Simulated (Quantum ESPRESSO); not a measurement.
# λ and ρ(T) of NbC (Fm-3m) from pw.x, ph.x and EPW, part 4 of 5

How strongly do phonons scatter the electrons of NbC (Fm-3m), and how dense must the meshes be?

Quantum ESPRESSO 7.5; DFT LDA, scalar-relativistic, plane waves, PseudoDojo 0.4.1 norm-conserving pseudopotentials.

So far, coupling constant λ: step 8 (coupling and Tc: fine k 16×16×16, q 8×8×8, width 0.15 eV …) 1.14. Also resistivity at 300 K (μΩ cm): step 9 (resistivity: fine k 20×20×20, q 10×10×10, adaptive width …) 26.4.

### 10. Coupling and Tc, input with a fault, fine q mesh 14×14×14, fine mesh 14×14×14

A variant of the settings follows.

File bad.in:

```
--
 &inputepw
    prefix='x',
    outdir='./tmp',
    dvscf_dir='./save',
    elph=.true.,
    etf_mem=1,
    nbndsub=10,
    bands_skipped='exclude_bands = 1-4',
    use_ws=.true.,
    vme='wannier',
    asr_typ='crystal',
    nk1=9,
    nk2=9,
    nk3=9,
    nq1=3,
    nq2=3,
    nq3=3,
    amass(1)=92.9064,
    amass(2)=12.011,
    epwwrite=.false.,
    epwread=.true.,
    wannierize=.false.,
    nkf1=14,
    nkf2=14,
    nkf3=14,
    nqf1=14,
    nqf2=14,
    nqf3=14,
    mp_mesh_k=.true.,
    ephwrite=.true.,
    eliashberg=.true.,
    liso=.true.,
    limag=.true.,
    tc_linear=.true.,
    tc_linear_solver='lapack',
    fsthick=0.4,
    degaussw=0.6,
    degaussq=0.5,
    nqstep=500,
    muc=0.13,
    wscut=0.3,
    nsiter=500,
    nstemp=7,
    temps=0.5 1.0 2.0 4.0 8.0 16.0 32.0,
 /
```

Started as:

```
> OMP_NUM_THREADS=1 mpirun -n 8 epw.x -nk 8 -in bad.in > bad.out
```

The program printed:

```text
[banner, memory and clock lines left out]
``:oss/
                           `.+s+.     .+ys--yh+     `./ss+.
                          -sh//yy+`   +yy   +yy    -+h+-oyy
                          -yh- .oyy/.-sh.   .syo-.:sy-  /yh
                 `.-.`    `yh+   -oyyyo.     `/syys:    oys      `.`
               `/+ssys+-` `sh+      `                   oys`   .:osyo`
               -yh- ./syyooyo`                          .sys+/oyo--yh/
               `yy+    .-:-.                             `-/+/:`  -sh-
                /yh.                                              oys
          ``..---hho---------`   .---------..`      `.-----.`    -hd+---.
       `./osmNMMMMMMMMMMMMMMMs. +NNMMMMMMMMNNmh+.   yNMMMMMNm-  oNMMMMMNmo++:`
       +sy--/sdMMMhyyyyyyyNMMh- .oyNMMmyyyyyhNMMm+` -yMMMdyyo:` .oyyNMMNhs+syy`
       -yy/   /MMM+.`-+/``mMMy-   `mMMh:`````.dMMN:` `MMMy-`-dhhy```mMMy:``+hs
        -yy+` /MMMo:-mMM+`-oo/.    mMMh:     `dMMN/`  dMMm:`dMMMMy..MMMo-.+yo`
         .sys`/MMMMNNMMMs-         mMMmyooooymMMNo:   oMMM/sMMMMMM++MMN//oh:
          `sh+/MMMhyyMMMs- `-`     mMMMMMMMMMNmy+-`   -MMMhMMMsmMMmdMMd/yy+
    `-/+++oyy-/MMM+.`/hh/.`mNm:`   mMMd+/////:-.`      NMMMMMd/:NMMMMMy:/yyo/:.`
   +os+//:-..-oMMMo:--:::-/MMMo. .-mMMd+---`           hMMMMN+. oMMMMMo. `-+osyso:`
   syo     `mNMMMMMNNNNNNNNMMMo.oNNMMMMMNNNN:`         +MMMMs:`  dMMMN/`     ``:syo
   /yh`     :syyyyyyyyyyyyyyyy+.`+syyyyyyyyo:`         .oyys:`   .oyys:`        +yh
   -yh-        ````````````````    `````````              ``        ``          oys
   -+h/------------------------::::::::://////++++++++++++++++++++++///////::::/yd:
   shdddddddddddddddddddddddddddddhhhhhhhhyyyyyssssssssssssssssyyyyyyyhhhhhhhddddh`
 Lee, H., Poncé, S., Bushick, K., Hajinazar, S., Lafuente-Bartolome, J.,Leveillee, J.,
    Lian, C., Lihm, J., Macheda, F., Mori, H., Paudyal, H., Sio, W., Tiwari, S.,
 Zacharias, M., Zhang, X., Bonini, N., Kioupakis, E., Margine, E.R., and Giustino F.,
                                                     npj Comput Mater 9, 156 (2023)
     Program EPW v.6.0
 %%%%%%%%%%%%%%%%%%%%%%%%%%%%%%%%%%%%%%%%%%%%%%%%%%%%%%%%%%%%%%%%%%%%%%%%%%%%%%
     Error in routine readin (1):
      degaussw too close to fsthick
 %%%%%%%%%%%%%%%%%%%%%%%%%%%%%%%%%%%%%%%%%%%%%%%%%%%%%%%%%%%%%%%%%%%%%%%%%%%%%%
     stopping ...
MPI_ABORT was invoked on rank 0 in communicator MPI_COMM_WORLD
  Proc: [[26915,1],0]
  Errorcode: 1
You may or may not see output from other processes, depending on
exactly when Open MPI kills them.
prterun has exited due to process rank 0 with PID 0 on node (host) calling
"abort". This may have caused other processes in the application to be
terminated by signals sent by prterun (as reported here).
```

The job ended after 0.5 s (8 MPI ranks of Arm Neoverse V1, shared host).

The input was rejected at the start.

The program's message: “Error in routine readin (1): degaussw too close to fsthick”

The fault put into the input: a delta width larger than the window.

### 11. Resistivity: fine k 26×26×26, q 13×13×13, adaptive width, window 0.32 eV

At these temperatures only states within a few k_B T of the Fermi level carry current, so the mesh must be dense; it is refined.

File bte-2.in:

```
--
 &inputepw
    prefix='x',
    outdir='./tmp',
    dvscf_dir='./save',
    elph=.true.,
    etf_mem=1,
    nbndsub=10,
    bands_skipped='exclude_bands = 1-4',
    use_ws=.true.,
    vme='wannier',
    asr_typ='crystal',
    nk1=9,
    nk2=9,
    nk3=9,
    nq1=3,
    nq2=3,
    nq3=3,
    amass(1)=92.9064,
    amass(2)=12.011,
    epwwrite=.false.,
    epwread=.true.,
    wannierize=.false.,
    nkf1=26,
    nkf2=26,
    nkf3=26,
    nqf1=13,
    nqf2=13,
    nqf3=13,
    mp_mesh_k=.true.,
    scattering=.true.,
    iterative_bte=.true.,
    epmatkqread=.false.,
    assume_metal=.true.,
    int_mob=.false.,
    carrier=.false.,
    ngaussw=-99,
    mob_maxiter=200,
    broyden_beta=0.7,
    fsthick=0.32,
    degaussw=0.0,
    nstemp=6,
    temps=150 200 273 300 400 500,
    restart=.false.,
    selecqread=.false.,
 /
```

Started as:

```
> OMP_NUM_THREADS=1 mpirun -n 8 epw.x -nk 8 -in bte-2.in > bte-2.out
```

The program printed:

```text
[the first part of the log is left out]
     =============================================================================================
     Start solving iterative Boltzmann Transport Equation
     =============================================================================================
     Iteration number:         1
     =============================================================================================
       Temp     Fermi        DOS        Population SR                 Conductivity
        [K]      [eV]    [states/Ry] [carriers per cell]               [Ohm.cm]^-1
     =============================================================================================
      150.000  19.2701   0.11980E+01   0.00000E+00    0.901663E+05    0.174145E-13   -0.168363E-13
                                       0.86042E-15   -0.176866E-13    0.901663E+05   -0.233056E-12
                                      -0.61930E-14   -0.173465E-13   -0.936032E-13    0.901663E+05
      200.000  19.2718   0.42373E+01  -0.44409E-15    0.766586E+05    0.691140E-13   -0.105253E-12
                                      -0.59674E-14    0.348291E-13    0.766586E+05    0.475499E-12
                                      -0.51330E-14   -0.348291E-13    0.264483E-12    0.766586E+05
      273.000  19.2736   0.13166E+02  -0.44409E-15    0.603087E+05    0.250334E-13   -0.690800E-13
                                       0.29143E-14   -0.925148E-14    0.603087E+05    0.460533E-12
                                       0.55338E-15    0.516314E-13    0.181220E-12    0.603087E+05
      300.000  19.2741   0.15480E+02  -0.11102E-15    0.553903E+05   -0.168703E-13    0.181288E-13
                                       0.12490E-15   -0.163261E-13    0.553903E+05   -0.340536E-12
                                       0.22204E-15    0.174826E-13   -0.538762E-13    0.553903E+05
      400.000  19.2755   0.15043E+02   0.10408E-15    0.416320E+05   -0.870727E-14    0.524817E-13
                                      -0.16653E-15   -0.783654E-13    0.416320E+05   -0.602979E-12
                                       0.11796E-15    0.608148E-13   -0.499035E-12    0.416320E+05
      500.000  19.2765   0.98659E+01  -0.22204E-15    0.328409E+05   -0.544204E-14    0.227545E-13
                                      -0.29143E-15    0.359175E-13    0.328409E+05   -0.824470E-13
                                      -0.10408E-14   -0.268701E-13    0.810865E-13    0.328409E+05
                                                      0.901663E+05    Max error
     [...]
     Iteration number:        16
     =============================================================================================
       Temp     Fermi        DOS        Population SR                 Conductivity
        [K]      [eV]    [states/Ry] [carriers per cell]               [Ohm.cm]^-1
     =============================================================================================
      150.000  19.2701   0.11980E+01   0.88818E-15    0.942905E+05    0.353733E-13   -0.170404E-13
                                       0.41911E-14   -0.103671E-12    0.942905E+05   -0.463662E-12
                                       0.14225E-15    0.121222E-12   -0.636719E-12    0.942905E+05
      200.000  19.2718   0.42373E+01  -0.66613E-15    0.804579E+05    0.511552E-13    0.184519E-13
                                       0.31988E-14    0.174145E-13    0.804579E+05    0.243804E-12
                                      -0.32266E-14   -0.174486E-13    0.321081E-13    0.804579E+05
      273.000  19.2736   0.13166E+02  -0.44409E-15    0.635241E+05    0.342849E-13   -0.346250E-13
                                       0.65919E-15   -0.104487E-12    0.635241E+05    0.551007E-13
                                       0.98012E-16    0.361556E-13    0.106936E-12    0.635241E+05
      300.000  19.2741   0.15480E+02   0.00000E+00    0.583970E+05    0.620393E-13   -0.826510E-14
                                      -0.74940E-15    0.925148E-14    0.583970E+05   -0.471689E-12
                                      -0.32873E-15   -0.535021E-13   -0.784471E-12    0.583970E+05
      400.000  19.2755   0.15043E+02   0.11102E-15    0.439914E+05    0.870727E-14   -0.921746E-14
                                       0.55511E-15   -0.522436E-13    0.439914E+05   -0.231015E-12
                                       0.25327E-15    0.171765E-13   -0.448969E-13    0.439914E+05
      500.000  19.2765   0.98659E+01   0.00000E+00    0.347430E+05   -0.304754E-13    0.119385E-13
                                      -0.94369E-15   -0.304754E-13    0.347430E+05   -0.478900E-13
                                      -0.16133E-15    0.523117E-13   -0.511552E-13    0.347430E+05
                                                      0.503533E-06    Max error
```

Run time: 6.6 min. Hardware: 8 MPI ranks.

Numbers from this step:

- resistivity at 300 K: 17.12 μΩ cm

Resistivity, by row:

| T (K) | rho_xx (μΩ cm) | rho_yy | rho_zz | relaxation-time approximation, mean of the axes (μΩ cm) |
| --- | --- | --- | --- | --- |
| 150 | 10.61 | 10.61 | 10.61 | 8.963 |
| 200 | 12.43 | 12.43 | 12.43 | 10.43 |
| 273 | 15.74 | 15.74 | 15.74 | 13.13 |
| 300 | 17.12 | 17.12 | 17.12 | 14.27 |
| 400 | 22.73 | 22.73 | 22.73 | 18.89 |
| 500 | 28.78 | 28.78 | 28.78 | 23.91 |

ρ(300 K) = 17.1 μΩ cm, against 26.4 before (-35 %); the relaxation-time start gave 14.3. The largest adaptive width printed is 0.30 eV, against a window of 0.32 eV outside which no state is counted.

### 12. Coupling and Tc: fine k 26×26×26, q 13×13×13, width 0.1 eV, window 0.41 eV

The sum is repeated with other meshes, delta width and window to test it.

File a2f-2.in:

```
--
 &inputepw
    prefix='x',
    outdir='./tmp',
    dvscf_dir='./save',
    elph=.true.,
    etf_mem=1,
    nbndsub=10,
    bands_skipped='exclude_bands = 1-4',
    use_ws=.true.,
    vme='wannier',
    asr_typ='crystal',
    nk1=9,
    nk2=9,
    nk3=9,
    nq1=3,
    nq2=3,
    nq3=3,
    amass(1)=92.9064,
    amass(2)=12.011,
    epwwrite=.false.,
    epwread=.true.,
    wannierize=.false.,
    nkf1=26,
    nkf2=26,
    nkf3=26,
    nqf1=13,
    nqf2=13,
    nqf3=13,
    mp_mesh_k=.true.,
    ephwrite=.true.,
    eliashberg=.true.,
    liso=.true.,
    limag=.true.,
    tc_linear=.true.,
    tc_linear_solver='lapack',
    fsthick=0.41,
    degaussw=0.1,
    degaussq=0.5,
    nqstep=500,
    muc=0.13,
    wscut=0.3,
    nsiter=500,
    nstemp=7,
    temps=0.5 1.0 2.0 4.0 8.0 16.0 32.0,
 /
```

Started as:

```
> OMP_NUM_THREADS=1 mpirun -n 8 epw.x -nk 8 -in a2f-2.in > a2f-2.out
```

The program printed:

```text
[the first part of the log is left out]
            Electron smearing (eV) =    0.100000000000000D+00
                 Fermi window (eV) =    0.410000000000000D+00
     Finish writing .ephmat files
     ===================================================================
     Memory usage:  VmHWM =        79Mb
                   VmPeak =       554Mb
     ===================================================================
     Finish writing dos file x.dos
     Finish writing phdos files x.phdos and x.phdos_proj
     ===================================================================
     Solve isotropic Eliashberg equations
     ===================================================================
     Finish reading freq file
                  Fermi level (eV) =     1.9274639626E+01
     DOS(states/spin/eV/Unit Cell) =     4.3466560052E-01
            Electron smearing (eV) =     1.0000000000E-01
                 Fermi window (eV) =     4.1000000000E-01
     Nr irreducible k-points within the Fermi shell =       140 out of       511
           5 bands within the Fermi window
     Finish reading egnv file
     Max nr of q-points =       630
     Finish reading ikmap files
     Start reading .ephmat files
     Finish reading .ephmat files
     a2f file is not found to estimate initial gap: calculating a2f files
     Finish reading a2f file
     Electron-phonon coupling strength =    0.8414278
     Estimated Tc using McMillan expression =  14.4702 K for muc =   0.1300
     Estimated Tc using Allen-Dynes modified McMillan expression =  15.1716 K
     Estimated Tc using SISSO machine learning model =  14.8416 K
     Estimated w_log =  29.3286 meV
     Estimated BCS superconducting gap using McMillan Tc =   2.1946 meV
     WARNING WARNING WARNING
     The code may crash since tempsmax =   32.000 K is larger than McMillan Tc =    14.470 K
     Start: Solving (isotropic) linearized Eliashberg equation with solver = lapack
     For the first Temp.    0.50  K
       Total number of frequency points nsiw(     1) =   1108
       Cutoff frequency wscut =     0.3001
     Superconducting transition temp. Tc is the one which has Max. eigenvalue close to 1
      -----------------------------------------------------------------
             Temp.       Max.         nsiw     wscut    Nr. of iters
             (K)       eigenvalue    (itemp)   (eV)      to Converge
      -----------------------------------------------------------------
             0.50      3.4278505     1108      0.3001        1
             1.00      2.9422595      554      0.3002        1
             2.00      2.4590832      277      0.3005        1
             4.00      1.9794772      139      0.3021        1
             8.00      1.5050964       69      0.3010        1
            16.00      1.0385083       35      0.3075        1
            32.00      0.5879956       17      0.3032        1
      -----------------------------------------------------------------
     Finish: Solving (isotropic) linearized Eliashberg equation
```

Wall time 6.8 min (8 MPI ranks).

Numbers from this step:

| Item | Value |
| --- | --- |
| coupling constant λ | 0.8414 |
| log mean phonon energy ħω_log | 29.33 meV |
| density of states at the Fermi level | 0.4347 states/eV a spin and cell |
| Fermi level on the fine mesh | 19.27 eV |

Table of a2F by phonon energy; read off at these points:

phonon energy (meV), a2F and a bar:
```
      0.2      0.000 
      2.4      0.000 
      5.4      0.000 
      7.7      0.001 
     10.0      0.004 
     13.0      0.016 #
     15.2      0.092 ###
     17.5      0.374 #############
     19.7      0.875 ##############################
     20.5      0.634 ######################
     22.7      0.299 ##########
     25.0      0.868 ##############################
     25.7      0.704 ########################
     28.0      0.289 ##########
     29.5      0.340 ############
     30.2      0.316 ###########
     33.2      0.005 
     35.5      0.000 
     37.8      0.000 
     40.8      0.000 
     43.0      0.000 
     45.3      0.000 
     48.3      0.000 
     50.5      0.000 
     52.8      0.000 
     55.8      0.000 
     58.0      0.000 
     60.3      0.000 
     63.3      0.000 
     65.6      0.003 
     67.8      0.279 ##########
     70.8      0.769 ##########################
     73.1      0.543 ###################
     75.3      0.745 ##########################
     76.1      0.739 #########################
     78.3      0.334 ###########
     80.6      0.118 ####
     83.6      0.045 ##
     85.8      0.003 
     88.1      0.000 
     91.1      0.000 
     93.4      0.000
```

λ = 0.841 and ħω_log = 29.3 meV, against 1.14 and 31.5 with fine k 16×16×16, q 8×8×8, width 0.15 eV (-26 % in λ). The eigenvalue passes 1 near 17 K.

(Continued in part 5 of 5.)

[The logs of pw.x and epw.x are selected lines.]

[Logs are printed without paths, hosts, clocks, repeated set-up lines and the standing remarks that a program may print on its own settings, such as how far it seeks lower states.]

[Hosts, paths, dates, database ids (printed as entryN), source tags and the programs' standing remarks are cut or masked in the printed files.]
